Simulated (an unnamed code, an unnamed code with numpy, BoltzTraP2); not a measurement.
**Strain and the band edges of CdTe**

What does a small strain do to the gap and valleys of CdTe?

Method: DFT LDA, scalar-relativistic, plane waves, PAW, in the unnamed code.

Most raw output is cut from this account.

The database entry behind the starting cell differs from later determinations by our own check (an axis about 1.1 % short against later determinations), so it need not match the best structure at ambient conditions.

## Step 1: Set-up

The structure is cubic, space group F-43m (No. 216). The conventional cell has a = 6.410 Å, b = 6.410 Å, c = 6.410 Å, α = 90.00°, β = 90.00°, γ = 90.00°. Cd has 4 Te at 2.78 Å nearest. Nearest to Te lie 4 Cd at 2.78 Å. Farther neighbours and most contacts between anions are not listed.

## Step 2: Run at the given cell

The cell keeps its given size, so that the results do not carry the functional's error in volume. Symmetry or small forces leave the ions in place.

Contents of input.yaml:

```yaml
crystal:
  lattice:
    - [0.0, 3.205, 3.205]
    - [3.205, 0.0, 3.205]
    - [3.205, 3.205, 0.0]
  atoms:
    - { symbol: Cd, position: [0.0, 0.0, 0.0] }
    - { symbol: Te, position: [0.75, 0.75, 0.75] }
kpoints:
  mp_grid: { grid: [8, 8, 8] }
hamiltonian:
  xc: lda
scf:
  occupations: { method: gaussian, width: 0.02 }
output:
  forces: true
  stress: true
  eigenvalues: true
  populations: true
  write_density: true
  write_potential: true
  elf: true
  volumetric_format: npy
```

On the command line:

```bash
dft run input.yaml --threads 4 --pin off --max-ram 9216MiB --backend cpu --events-out ev --progress --plain --runs-dir out
```

Elapsed: 0.98 s, on 4 threads of Intel Xeon Platinum 8488C (Sapphire Rapids), shared host; peak memory 0.45 GiB.

This step gave:

* free energy: -14945.8109 eV
* pressure: -0.02861 GPa
* energy per atom: -7472.9054 eV
* volume per atom: 32.92 Å³
* VBM k: 0, 0, 0
* CBM k: 0, 0, 0
* gap on the ground-state mesh: 0.6112 eV
* direct gap on the ground-state mesh: 0.6112 eV

At this level the gap is 0.61 eV on the k-mesh of the self-consistent run, which can miss the band edges.

## Step 3: Curvature at the band edges

Central differences along 13 directions give the curvature at each extremum. Two step lengths are used, which the caption names.

input.yaml, the sections that differ from step 2:

```yaml
scf:
  occupations: { method: gaussian, width: 0.01 }
  n_extra_bands: 8
output:
  eigenvalues: true
  eigenstates:
    kpoints:
      - [0.0, 0.0, 0.0]
      - [0.0, 0.004080733, 0.004080733]
      - [0.004080733, 0.0, 0.004080733]
      - [0.004080733, 0.004080733, 0.0]
      - [0.002885514, 0.002885514, 0.005771028]
      - [-0.002885514, 0.002885514, 0.0]
      - [0.002885514, 0.005771028, 0.002885514]
      - [-0.002885514, 0.0, 0.002885514]
      [... 98 more points cut here ...]
checkpoint:
  read: start.run
  write: ck
  compress: false
  write_wavefunctions: false
  write_every: 100000
# crystal, kpoints, hamiltonian: as in step 2
```

Run time: 2.5 s. Hardware: 4 threads; peak memory 0.43 GiB.

Numbers from this step:

```yaml
gap: 0.6112 eV
least_direct_gap_at_the_extrema: 0.6112 eV
```

Principal masses from central differences at 0.008 and 0.03 1/Å; none where several bands meet, where no mass tensor could be fitted or where the gap at the point is too small for a parabola. Band extrema:

| band | point | k1 | k2 | k3 | valleys in the zone | degeneracy | E - E_VBM (eV) | direct gap there (eV) | m1 (m_e) | m2 (m_e) | m3 (m_e) | DOS mass of one valley (m_e) | conductivity mass (m_e) | non-parabolicity (1/eV) |
| --- | --- | --- | --- | --- | --- | --- | --- | --- | --- | --- | --- | --- | --- | --- |
| conduction | Γ | 0 | 0 | 0 | 1 | 1 | 0.6112 | 0.6112 | 0.0501 | 0.0501 | 0.0501 | 0.0501 | 0.0501 | 1.6 |
| valence | Γ | 0 | 0 | 0 | 1 | 3 | 0 | 0.6112 | - | - | - | - | - | - |

The refined gap is 0.611 eV, within a few meV of the value on the ground-state mesh. The valence top is threefold here, which spin–orbit coupling would split.

## Step 4: Strained cell: uniform, +0.5 %

Uniform scaling of the cell gives the volume potentials and the stiffness against it.

The cell differs from the one that the last finished run ended in (a 4.533 → 4.555 Å, b 4.533 → 4.555 Å, c 4.533 → 4.555 Å).

Contents of input.yaml:

```yaml
crystal:
  lattice:
    - [0.0, 3.221025, 3.221025]
    - [3.221025, 0.0, 3.221025]
    - [3.221025, 3.221025, 0.0]
  atoms:
    - { symbol: Cd, position: [0.0, 0.0, 0.0] }
    - { symbol: Te, position: [0.75, 0.75, 0.75] }
kpoints:
  mp_grid: { grid: [6, 6, 6] }
hamiltonian:
  xc: lda
scf:
  occupations: { method: gaussian, width: 0.01 }
  n_extra_bands: 8
output:
  forces: true
  stress: true
  eigenvalues: true
  eigenstates: { kpoints: [[0.0, 0.0, 0.0], [0.0, 0.0, 0.0]] }
  write_potential: true
  volumetric_format: npy
```

Wall time 0.81 s (4 threads); peak memory 0.41 GiB.

From the run's Fermi level; bands 1 to 18 are filled. Levels at the listed points:

| k1 | k2 | k3 | band 16 (eV) | band 17 (eV) | band 18 (eV) | band 19 (eV) | band 20 (eV) | band 21 (eV) |
| --- | --- | --- | --- | --- | --- | --- | --- | --- |
| 0 | 0 | 0 | -0.2818 | -0.2818 | -0.2818 | 0.2816 | 4.24 | 4.24 |
| 0 | 0 | 0 | -0.2818 | -0.2818 | -0.2818 | 0.2816 | 4.24 | 4.24 |

The pressure is -0.68 GPa.

The run ends at a pressure of -0.68 GPa.

## Step 5: Strained cell: uniform, -0.5 %

The opposite sign, so that central differences cancel the even orders.

The cell differs from the one that the last finished run ended in (a 4.555 → 4.510 Å, b 4.555 → 4.510 Å, c 4.555 → 4.510 Å).

Edit input.yaml of step 4 so:

```diff
@@ -2,5 +2,5 @@
   lattice:
-    - [0.0, 3.221025, 3.221025]
-    - [3.221025, 0.0, 3.221025]
-    - [3.221025, 3.221025, 0.0]
+    - [0.0, 3.188975, 3.188975]
+    - [3.188975, 0.0, 3.188975]
+    - [3.188975, 3.188975, 0.0]
   atoms:
```

Run time: 0.8 s. Hardware: 4 threads; peak memory 0.41 GiB; 2.3 s of CPU time.

From the run's Fermi level; bands 1 to 18 are filled. Levels at the listed points:

| k1 | k2 | k3 | band 16 (eV) | band 17 (eV) | band 18 (eV) | band 19 (eV) | band 20 (eV) | band 21 (eV) |
| --- | --- | --- | --- | --- | --- | --- | --- | --- |
| 0 | 0 | 0 | -0.3273 | -0.3273 | -0.3273 | 0.3271 | 4.173 | 4.173 |
| 0 | 0 | 0 | -0.3273 | -0.3273 | -0.3273 | 0.3271 | 4.173 | 4.173 |

The pressure is 0.71 GPa.

The run ends at a pressure of 0.71 GPa.

## Step 6: Strained cell: along z, +0.5 %

A stretch along z lowers the symmetry: it can split degenerate edges and shift valleys on the z axis against those on x and y.

The cell differs from the one that the last finished run ended in (a 4.510 → 4.544 Å, b 4.510 → 4.544 Å, c 4.510 → 4.533 Å).

Edit input.yaml of step 5 so:

```diff
@@ -2,5 +2,5 @@
   lattice:
-    - [0.0, 3.188975, 3.188975]
-    - [3.188975, 0.0, 3.188975]
-    - [3.188975, 3.188975, 0.0]
+    - [0.0, 3.205, 3.221025]
+    - [3.205, 0.0, 3.221025]
+    - [3.205, 3.205, 0.0]
   atoms:
```

Run time: 1.2 s. Hardware: 4 threads; peak memory 0.45 GiB; 4 s of CPU time.

From the run's Fermi level; bands 1 to 18 are filled. Levels at the listed points:

| k1 | k2 | k3 | band 16 (eV) | band 17 (eV) | band 18 (eV) | band 19 (eV) | band 20 (eV) | band 21 (eV) |
| --- | --- | --- | --- | --- | --- | --- | --- | --- |
| 0 | 0 | 0 | -0.3112 | -0.2939 | -0.2939 | 0.2938 | 4.215 | 4.215 |
| 0 | 0 | 0 | -0.3112 | -0.2939 | -0.2939 | 0.2938 | 4.215 | 4.215 |

The run ends at a pressure of -0.24 GPa.

## Step 7: Strained cell: along z, -0.5 %

The same strain reversed: the difference of the two runs gives the linear term.

The cell differs from the one that the last finished run ended in (a 4.544 → 4.521 Å, b 4.544 → 4.521 Å, γ 59.8 → 60.2°).

Edit input.yaml of step 6 so:

```diff
@@ -2,4 +2,4 @@
   lattice:
-    - [0.0, 3.205, 3.221025]
-    - [3.205, 0.0, 3.221025]
+    - [0.0, 3.205, 3.188975]
+    - [3.205, 0.0, 3.188975]
     - [3.205, 3.205, 0.0]
```

Run time: 1.2 s. Hardware: 4 threads; peak memory 0.45 GiB.

From the run's Fermi level; bands 1 to 18 are filled. Levels at the listed points:

| k1 | k2 | k3 | band 16 (eV) | band 17 (eV) | band 18 (eV) | band 19 (eV) | band 20 (eV) | band 21 (eV) |
| --- | --- | --- | --- | --- | --- | --- | --- | --- |
| 0 | 0 | 0 | -0.3234 | -0.3234 | -0.3062 | 0.3062 | 4.189 | 4.191 |
| 0 | 0 | 0 | -0.3234 | -0.3234 | -0.3062 | 0.3062 | 4.189 | 4.191 |

The run ends at a pressure of 0.22 GPa.

## Step 8: Strained cell: shear along [111], +0.5 %

A shear along [111] gives the trigonal potential and C44. The ions follow it, since the sublattices can shift against each other.

The cell differs from the one that the last finished run ended in (a 4.521 → 4.555 Å, b 4.521 → 4.555 Å, c 4.533 → 4.555 Å, α 59.9 → 59.3°, β 59.9 → 59.3°, γ 60.2 → 59.3°).

input.yaml, the sections that differ from step 7:

```yaml
crystal:
  lattice:
    - [0.03205, 3.221025, 3.221025]
    - [3.221025, 0.03205, 3.221025]
    - [3.221025, 3.221025, 0.03205]
  atoms:
    - { symbol: Cd, position: [0.0, 0.0, 0.0] }
    - { symbol: Te, position: [0.75, 0.75, 0.75] }
relax:
  adjacent_minimum: "off"
  f_tol: 0.002
  max_steps: 30
# kpoints, hamiltonian, scf, output: as in step 7
```

Run time: 3.4 s. Hardware: 4 threads; peak memory 0.47 GiB.

From the run's Fermi level; bands 1 to 18 are filled. Levels at the listed points:

```csv
k1,k2,k3,band 16 (eV),band 17 (eV),band 18 (eV),band 19 (eV),band 20 (eV),band 21 (eV)
0,0,0,-0.3747,-0.2896,-0.2896,0.2895,4.107,4.242
0,0,0,-0.3747,-0.2896,-0.2896,0.2895,4.107,4.242
```

The relaxation ends 0.6 meV an atom lower, with a largest force component of 2.6e-4 eV/Å.

## Step 9: Strained cell: shear along [111], -0.5 %

The cell differs from the one that the last finished run ended in (a 4.555 → 4.510 Å, b 4.555 → 4.510 Å, c 4.555 → 4.510 Å, α 59.3 → 60.7°, β 59.3 → 60.7°, γ 59.3 → 60.7°).

Edit input.yaml of step 8 so:

```diff
@@ -2,5 +2,5 @@
   lattice:
-    - [0.03205, 3.221025, 3.221025]
-    - [3.221025, 0.03205, 3.221025]
-    - [3.221025, 3.221025, 0.03205]
+    - [-0.03205, 3.188975, 3.188975]
+    - [3.188975, -0.03205, 3.188975]
+    - [3.188975, 3.188975, -0.03205]
   atoms:
```

The job ended after 3.4 s (4 threads; peak memory 0.47 GiB; 12 s of CPU time).

From the run's Fermi level; bands 1 to 18 are filled. Levels at the listed points:

| k1 | k2 | k3 | band 16 (eV) | band 17 (eV) | band 18 (eV) | band 19 (eV) | band 20 (eV) | band 21 (eV) |
| --- | --- | --- | --- | --- | --- | --- | --- | --- |
| 0 | 0 | 0 | -0.3554 | -0.3554 | -0.2784 | 0.2784 | 4.137 | 4.137 |
| 0 | 0 | 0 | -0.3554 | -0.3554 | -0.2784 | 0.2784 | 4.137 | 4.137 |

The relaxation ends 0.7 meV an atom lower, with a largest force component of 5.4e-4 eV/Å.

## Step 10: Deformation potentials

Levels of different cells share no zero. Differences between bands need none; single edges are taken against the potential at the nuclei and a deep semicore band.

This step: DFT LDA, scalar-relativistic, plane waves, PAW (unnamed code with numpy post-processing).

This step gave:

| Property | Result |
| --- | --- |
| bulk modulus | 46.2 GPa |
| conduction volume potential | -5.802 eV, from the deepest semicore band |
| valence volume potential | -2.766 eV, from the deepest semicore band |
| C11 | 58.5 GPa |
| C12 | 40 GPa |
| C44 | 21.4 GPa |
| shear deformation potential b | -1.152 eV (Bir-Pikus, valence band at Γ) |
| shear deformation potential d | -3.121 eV (Bir-Pikus, valence band at Γ) |
| effective acoustic potentials | 5.8, 5.76 eV, electrons and holes, as the scattering model takes them: the volume part, with a shear part where a uniaxial potential or b and d were obtained; below cubic symmetry the r.m.s. over the strain directions that were run, each counted once |
| volume deformation potential of the gap | -3.036 eV, dE_gap/dlnV |
| pressure coefficient of the gap | 65.7 meV/GPa |

Central differences at +-0.005; hydro per unit volume strain; trig: xy = yz = xz; mean over a degenerate set; potential at the nuclei: smooth potential under a Gaussian of 0.2 Å, mean over atoms; neither reference gives absolute potentials. Deformation, by row:

| strain | band | point | kx (Å⁻¹) | ky (Å⁻¹) | kz (Å⁻¹) | dE/d(strain), from the electrostatic potential at the nuclei (eV) | the same from the deepest semicore band (eV) | lowest branch less the mean (eV) | highest branch less the mean (eV) |
| --- | --- | --- | --- | --- | --- | --- | --- | --- | --- |
| hydro | conduction | Γ | 0 | 0 | 0 | -5.674 | -5.802 | - | - |
| hydro | valence | Γ | 0 | 0 | 0 | -2.638 | -2.766 | 0 | 0 |
| zz | conduction | Γ | 0 | 0 | 0 | -5.668 | -5.801 | - | - |
| zz | valence | Γ | 0 | 0 | 0 | -2.632 | -2.765 | -2.304 | 1.152 |
| trig | conduction | Γ | 0 | 0 | 0 | -0.054 | -0.052 | - | - |
| trig | valence | Γ | 0 | 0 | 0 | 0.016 | 0.018 | -10.81 | 5.406 |

One per cent more volume, by uniform scaling, moves the gap of 0.61 eV by -30 meV.

## Step 11: Outcome

| Item | Value |
| --- | --- |
| bulk modulus | 46.2 GPa |
| conduction volume potential | -5.802 eV, from the deepest semicore band |
| valence volume potential | -2.766 eV, from the deepest semicore band |
| C11 | 58.5 GPa |
| C12 | 40 GPa |
| C44 | 21.4 GPa |
| shear deformation potential b | -1.152 eV (Bir-Pikus, valence band at Γ) |
| shear deformation potential d | -3.121 eV (Bir-Pikus, valence band at Γ) |
| effective acoustic potentials | 5.8, 5.76 eV, electrons and holes, as the scattering model takes them: the volume part, with a shear part where a uniaxial potential or b and d were obtained; below cubic symmetry the r.m.s. over the strain directions that were run, each counted once |
| volume deformation potential of the gap | -3.036 eV, dE_gap/dlnV |
| pressure coefficient of the gap | 65.7 meV/GPa |

What this shows: The gap changes by -3.04 eV per unit of uniform volume strain, and by 66 meV per GPa of hydrostatic pressure. Uniform shrinking of the cell opens the gap. Differences between bands need no reference. Shifts of a single edge depend on the reference, and neither one used here is absolute. Spin–orbit coupling is left out, which can shift and split bands of the heavier elements.

[Launcher and loader lines and one remark on files are left out of these logs.]

[Logs are printed without paths, hosts, clocks, repeated set-up lines and the standing remarks that a program may print on its own settings, such as how far it seeks lower states.]

[Hosts, paths, dates, database ids (printed as entryN), source tags and the programs' standing remarks are cut or masked in the printed files.]
